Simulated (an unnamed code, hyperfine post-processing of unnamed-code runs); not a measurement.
# Muon sites in RbMgF3, part 2 of 2

Wanted: stable muon positions in RbMgF3, their energies and their couplings to electrons and nuclei. The muon is a hydrogen atom in the runs.

unnamed code; PBE.

So far. Step 2 (Start at (-0.002, 0.237, 0.753), cell charge +1): With ¹⁹F at 1.16 Å and ¹⁹F at 1.16 Å as the nearest spin-1/2 nuclei, the zero-field signal is simulated from their dipoles alone. Step 3 (Start at (-0.002, 0.237, 0.753), neutral cell): Nearest to the muon at the end: F 2.10 Å, F 2.10 Å, F 2.10 Å, F 2.11 Å, Rb 2.23 Å, Rb 2.23 Å. The cell keeps 1.00 μB; muon coupling A_iso 4730 MHz.

## (5) Start at (0.154, 0.000, 0.346), neutral cell

Level of this step: DFT, PBE, plane-wave PAW, PAW set soft_2, collinear spin, scalar-relativistic (unnamed code).

The electron is added to the relaxed positive state, to see whether it binds there.

input.yaml reads:

```yaml
crystal:
  lattice:
    - [-4.056934, 4.056934, -4.056934]
    - [-4.056934, -4.056934, -4.056934]
    - [-4.056934, -4.056934, 4.056934]
  atoms:
    - { symbol: Rb, position: [-0.0018325513, 0.5, 0.5018325513] }
    - { symbol: Rb, position: [0.4981674487, 0.5, 0.0018325513] }
    - { symbol: Rb, position: [0.5224134636, 0.0, 0.51749712] }
    - { symbol: Rb, position: [-0.01749712, 0.0, -0.0224134636] }
    - { symbol: Mg, position: [-0.0219479668, 0.0, 0.5219479668] }
    - { symbol: Mg, position: [0.4964527288, 0.0, 0.0035472712] }
    - { symbol: Mg, position: [0.500760528, 0.5025577118, 0.4966817602] }
    - { symbol: Mg, position: [0.0033182398, 0.4974422882, -0.000760528] }
    - { symbol: F, position: [0.0356519609, 0.198330992, 0.2660170471] }
    - { symbol: F, position: [0.4908673101, 0.2616549952, 0.7474776947] }
    - { symbol: F, position: [0.4938198297, 0.7544092075, 0.2517709627] }
    - { symbol: F, position: [0.0054542052, 0.7386926155, 0.7558531793] }
    - { symbol: F, position: [0.7441468207, 0.2613073845, 0.4945457948] }
    - { symbol: F, position: [0.2482290373, 0.2455907925, 0.0061801703] }
    - { symbol: F, position: [0.2339829529, 0.801669008, 0.4643480391] }
    - { symbol: F, position: [0.7525223053, 0.7383450048, 0.0091326899] }
    - { symbol: F, position: [0.2431425853, 0.0, 0.7464139694] }
    - { symbol: F, position: [0.7535860306, 0.0, 0.2568574147] }
    - { symbol: F, position: [0.7446404894, 0.5, 0.7553595106] }
    - { symbol: F, position: [0.2446404894, 0.5, 0.2553595106] }
    - { symbol: H, position: [0.1544812124, 0.0, 0.3455187876], spin: 0.8 }
magnetization:
  spin_polarized: true
kpoints:
  mp_grid: { grid: [2, 2, 2] }
scf:
  lower_state_search: "off"
  occupations: { method: fermi_dirac, width: 0.02 }
hamiltonian:
  xc: pbe
output:
  efg:
    contact_densities: true
    quadrupole_moments_barn: { Rb: 0.1335, Mg: 0.1994 }
  forces: true
# [... lines on directions and stored grids left out ...]
relax:
  f_tol: 0.03
  max_steps: 35
```

Launch:

```
$ dft run input.yaml --threads 2 --pin off --max-ram 5120MiB --backend cpu --events-out ev --progress --plain --runs-dir out
```

Numbers of over 12 decimals in the logs are rounded to 6 here.

Log:

```text
[...]
Crystal: 21 atoms, lattice volume = 267.088 Å³
Basis set: ecut = 420 eV, 5233 PW (Γ), exchange–correlation on 96×96×96 points (8 copies of the dense FFT grid, shifted against one another)
Bands: 102, of which v1, the nominal top of the filled ones, is band 81 counted from 1 (80 counted from 0)
Symmetry: 4 space group operations
[...]
k-points: 5 of 8
[...]
Starting moments: Σ|m| = 0.8 μB on 1 of 21 sites
[...]
SCF iter   1: F=—  HF=-30520.588914 eV  |F-HF|=—  |Δ(HF+E_count)|=         —  Δρ=7.17e-2 (↑7.17e-2 ↓6.97e-2)  dr2=4.55e1  dr2_m=2.34e-1  M=0.176 μB ∫|m|=0.322 μB  β_m=0.30  ethr=3.10e-3  ⟨swp⟩=7.9  Hψ=4557  notcnv=0  defer=8
[...]
spin=Collinear: Kerker preconditioning applied to the charge; magnetization (m = ρ↑ − ρ↓) channel mixes plain (no charge-response kernel on spin).
[...]
- { symbol: Rb, position: [-0.030722, 8.673617379884035e-19, -0.018843] }
    - { symbol: Mg, position: [-0.00348179, 0.0, 0.503482] }
    - { symbol: Mg, position: [0.491423, 0.0, 0.00857716] }
    - { symbol: Mg, position: [0.491585, 0.505051, 0.503364] }
    - { symbol: Mg, position: [-0.00336355, 0.494949, 0.00841452] }
    - { symbol: F, position: [-0.014998, 0.259055, 0.255943] }
    - { symbol: F, position: [0.492513, 0.251523, 0.755964] }
    - { symbol: F, position: [0.503178, 0.740850, 0.255972] }
    - { symbol: F, position: [-0.00441445, 0.748444, 0.755971] }
    - { symbol: F, position: [0.744029, 0.251556, 0.504414] }
    - { symbol: F, position: [0.244028, 0.259150, -0.00317813] }
    - { symbol: F, position: [0.244057, 0.740945, 0.514998] }
    - { symbol: F, position: [0.744036, 0.748477, 0.00748724] }
    - { symbol: F, position: [0.244086, 0.0, 0.755949] }
    - { symbol: F, position: [0.744051, 0.0, 0.255914] }
    - { symbol: F, position: [0.744001, 0.500000, 0.755999] }
    - { symbol: F, position: [0.244001, 0.500000, 0.255999] }
    - { symbol: H, position: [0.244161, 0.0, 0.255839] }
[key lines of the parts left out:]
SCF converged after 4 iterations
Magnetization: 1.0000 μB (81.0000 up, 80.0000 down)
Free energy (F): -30508.632165 eV
Fermi energy:    7.643857 eV
```

It took 95 s on 2 threads of Arm Neoverse V2, shared host; peak memory 0.75 GiB; 3.1 min of CPU time.

Relaxation path:

| step | energy less that of the first step (eV) | largest force component (eV/Å) |
| --- | --- | --- |
| 1 | 0.0000 | 0.9686 |
| 2 | -0.0973 | 1.0199 |
| 3 | -0.6948 | 2.4315 |
| 4 | -1.8354 | 1.9420 |
| 5 | -2.3900 | 0.2680 |
| 6 | -2.5889 | 0.1747 |
| 7 | -2.6275 | 0.1331 |
| 8 | -2.6685 | 0.0803 |
| 9 | -2.6870 | 0.0246 |
| 10 | -2.6870 | 0.0246 |
| 11 | -2.6881 | 0.0920 |
| 12 | -2.6896 | 0.0186 |
| 13 | -2.6896 | 0.0186 |

The run keeps the 4 symmetry operations that it works with, so distortions that break them were not tested.

The atoms that moved most (Å):

| atom | dx | dy | dz | length |
| --- | --- | --- | --- | --- |
| H21 | 0.000 | 0.728 | -0.728 | 1.029 |
| F9 | 0.000 | -0.411 | -0.082 | 0.419 |
| F15 | 0.000 | 0.082 | 0.411 | 0.419 |
| Mg5 | 0.000 | 0.150 | -0.150 | 0.212 |
| Rb3 | -0.039 | -0.068 | 0.068 | 0.104 |
| Rb4 | 0.039 | -0.068 | 0.068 | 0.104 |
| Mg8 | 0.000 | -0.054 | 0.074 | 0.092 |
| Mg7 | 0.000 | -0.074 | 0.054 | 0.092 |

Final coordinates:

```cif
data_structure
_symmetry_space_group_name_H-M 'P 1'
_symmetry_Int_Tables_number 1
_cell_length_a 7.0268
_cell_length_b 7.0268
_cell_length_c 7.0268
_cell_angle_alpha 70.529
_cell_angle_beta 109.471
_cell_angle_gamma 70.529
_cell_volume 267.09
loop_
_atom_site_label
_atom_site_type_symbol
_atom_site_fract_x
_atom_site_fract_y
_atom_site_fract_z
_atom_site_occupancy
Rb1 Rb 0.99399 0.50000 0.50601 1
Rb2 Rb 0.49399 0.50000 0.00601 1
Rb3 Rb 0.51884 0.00000 0.53072 1
Rb4 Rb 0.96928 0.00000 0.98116 1
Mg5 Mg 0.99652 0.00000 0.50348 1
Mg6 Mg 0.49142 0.00000 0.00858 1
Mg7 Mg 0.49159 0.50505 0.50336 1
Mg8 Mg 0.99664 0.49495 0.00841 1
F9 F 0.98500 0.25905 0.25594 1
F10 F 0.49251 0.25152 0.75596 1
F11 F 0.50318 0.74085 0.25597 1
F12 F 0.99559 0.74844 0.75597 1
F13 F 0.74403 0.25156 0.50441 1
F14 F 0.24403 0.25915 0.99682 1
F15 F 0.24406 0.74095 0.51500 1
F16 F 0.74404 0.74848 0.00749 1
F17 F 0.24409 0.00000 0.75595 1
F18 F 0.74405 0.00000 0.25591 1
F19 F 0.74400 0.50000 0.75600 1
F20 F 0.24400 0.50000 0.25600 1
H21 H 0.24416 0.00000 0.25584 1
```

Nearest to the muon at the end: F 2.10 Å, F 2.10 Å, F 2.10 Å, F 2.10 Å, Rb 2.23 Å, Rb 2.23 Å. The cell keeps 1.00 μB; muon coupling A_iso 4729 MHz.

## (6) The sites together

| start | cell charge | energy above the lowest of this charge (eV) | nearest atoms (Å) | A_iso (MHz) | Δ (μs⁻¹) |
| --- | --- | --- | --- | --- | --- |
| 1 | +1 | 0.00 | F 1.16, F 1.16 | - | 1.465 |
| 1 | 0 | 0.00 | F 2.10, F 2.10 | 4730 | - |
| 2 | +1 | 0.00 | F 1.16, F 1.16 | - | 1.464 |
| 2 | 0 | 0.00 | F 2.10, F 2.10 | 4729 | - |

## (7) What came out

| Item | Value |
| --- | --- |
| lowest site found, positive muon | F 1.16, F 1.16 Å; Δ 1.465 μs⁻¹ |
| lowest site found, muonium | F 2.10, F 2.10 Å; A_iso 4730 MHz |

The positive muon sits between two fluorines, the F–μ–F state. The lowest neutral state keeps 106 % of free muonium's measured coupling (4463 MHz, which PBE overshoots by a few per cent), a compact atom in a cage. In zero field the polarisation of the positive muon would oscillate slowly, by dipolar coupling to the two nearest spins. Free of nuclear spins, muonium would precess near 14 MHz per mT in a weak transverse field; couplings to neighbouring nuclei split and damp that line. Two starts end with the same nearest neighbours, probably on sites alike in the crystal; the cell's shape and the force tolerance can still part their energies a little. Only a few starting points were tried, so a lower site may exist. The muon is held at rest: its zero-point motion, several tenths of an eV, can reorder sites and changes contact couplings. A charged cell sits in a uniform background, and the muon's images lie only 7.0 Å apart, which can shift site energies by tenths of an eV. Semilocal functionals tend to spread the electron of a neutral centre too far.

[Logs are printed without paths, hosts, clocks, repeated set-up lines and the standing remarks that a program may print on its own settings, such as how far it seeks lower states.]

[Hosts, paths, dates, database ids (printed as entryN), source tags and the programs' standing remarks are cut or masked in the printed files.]
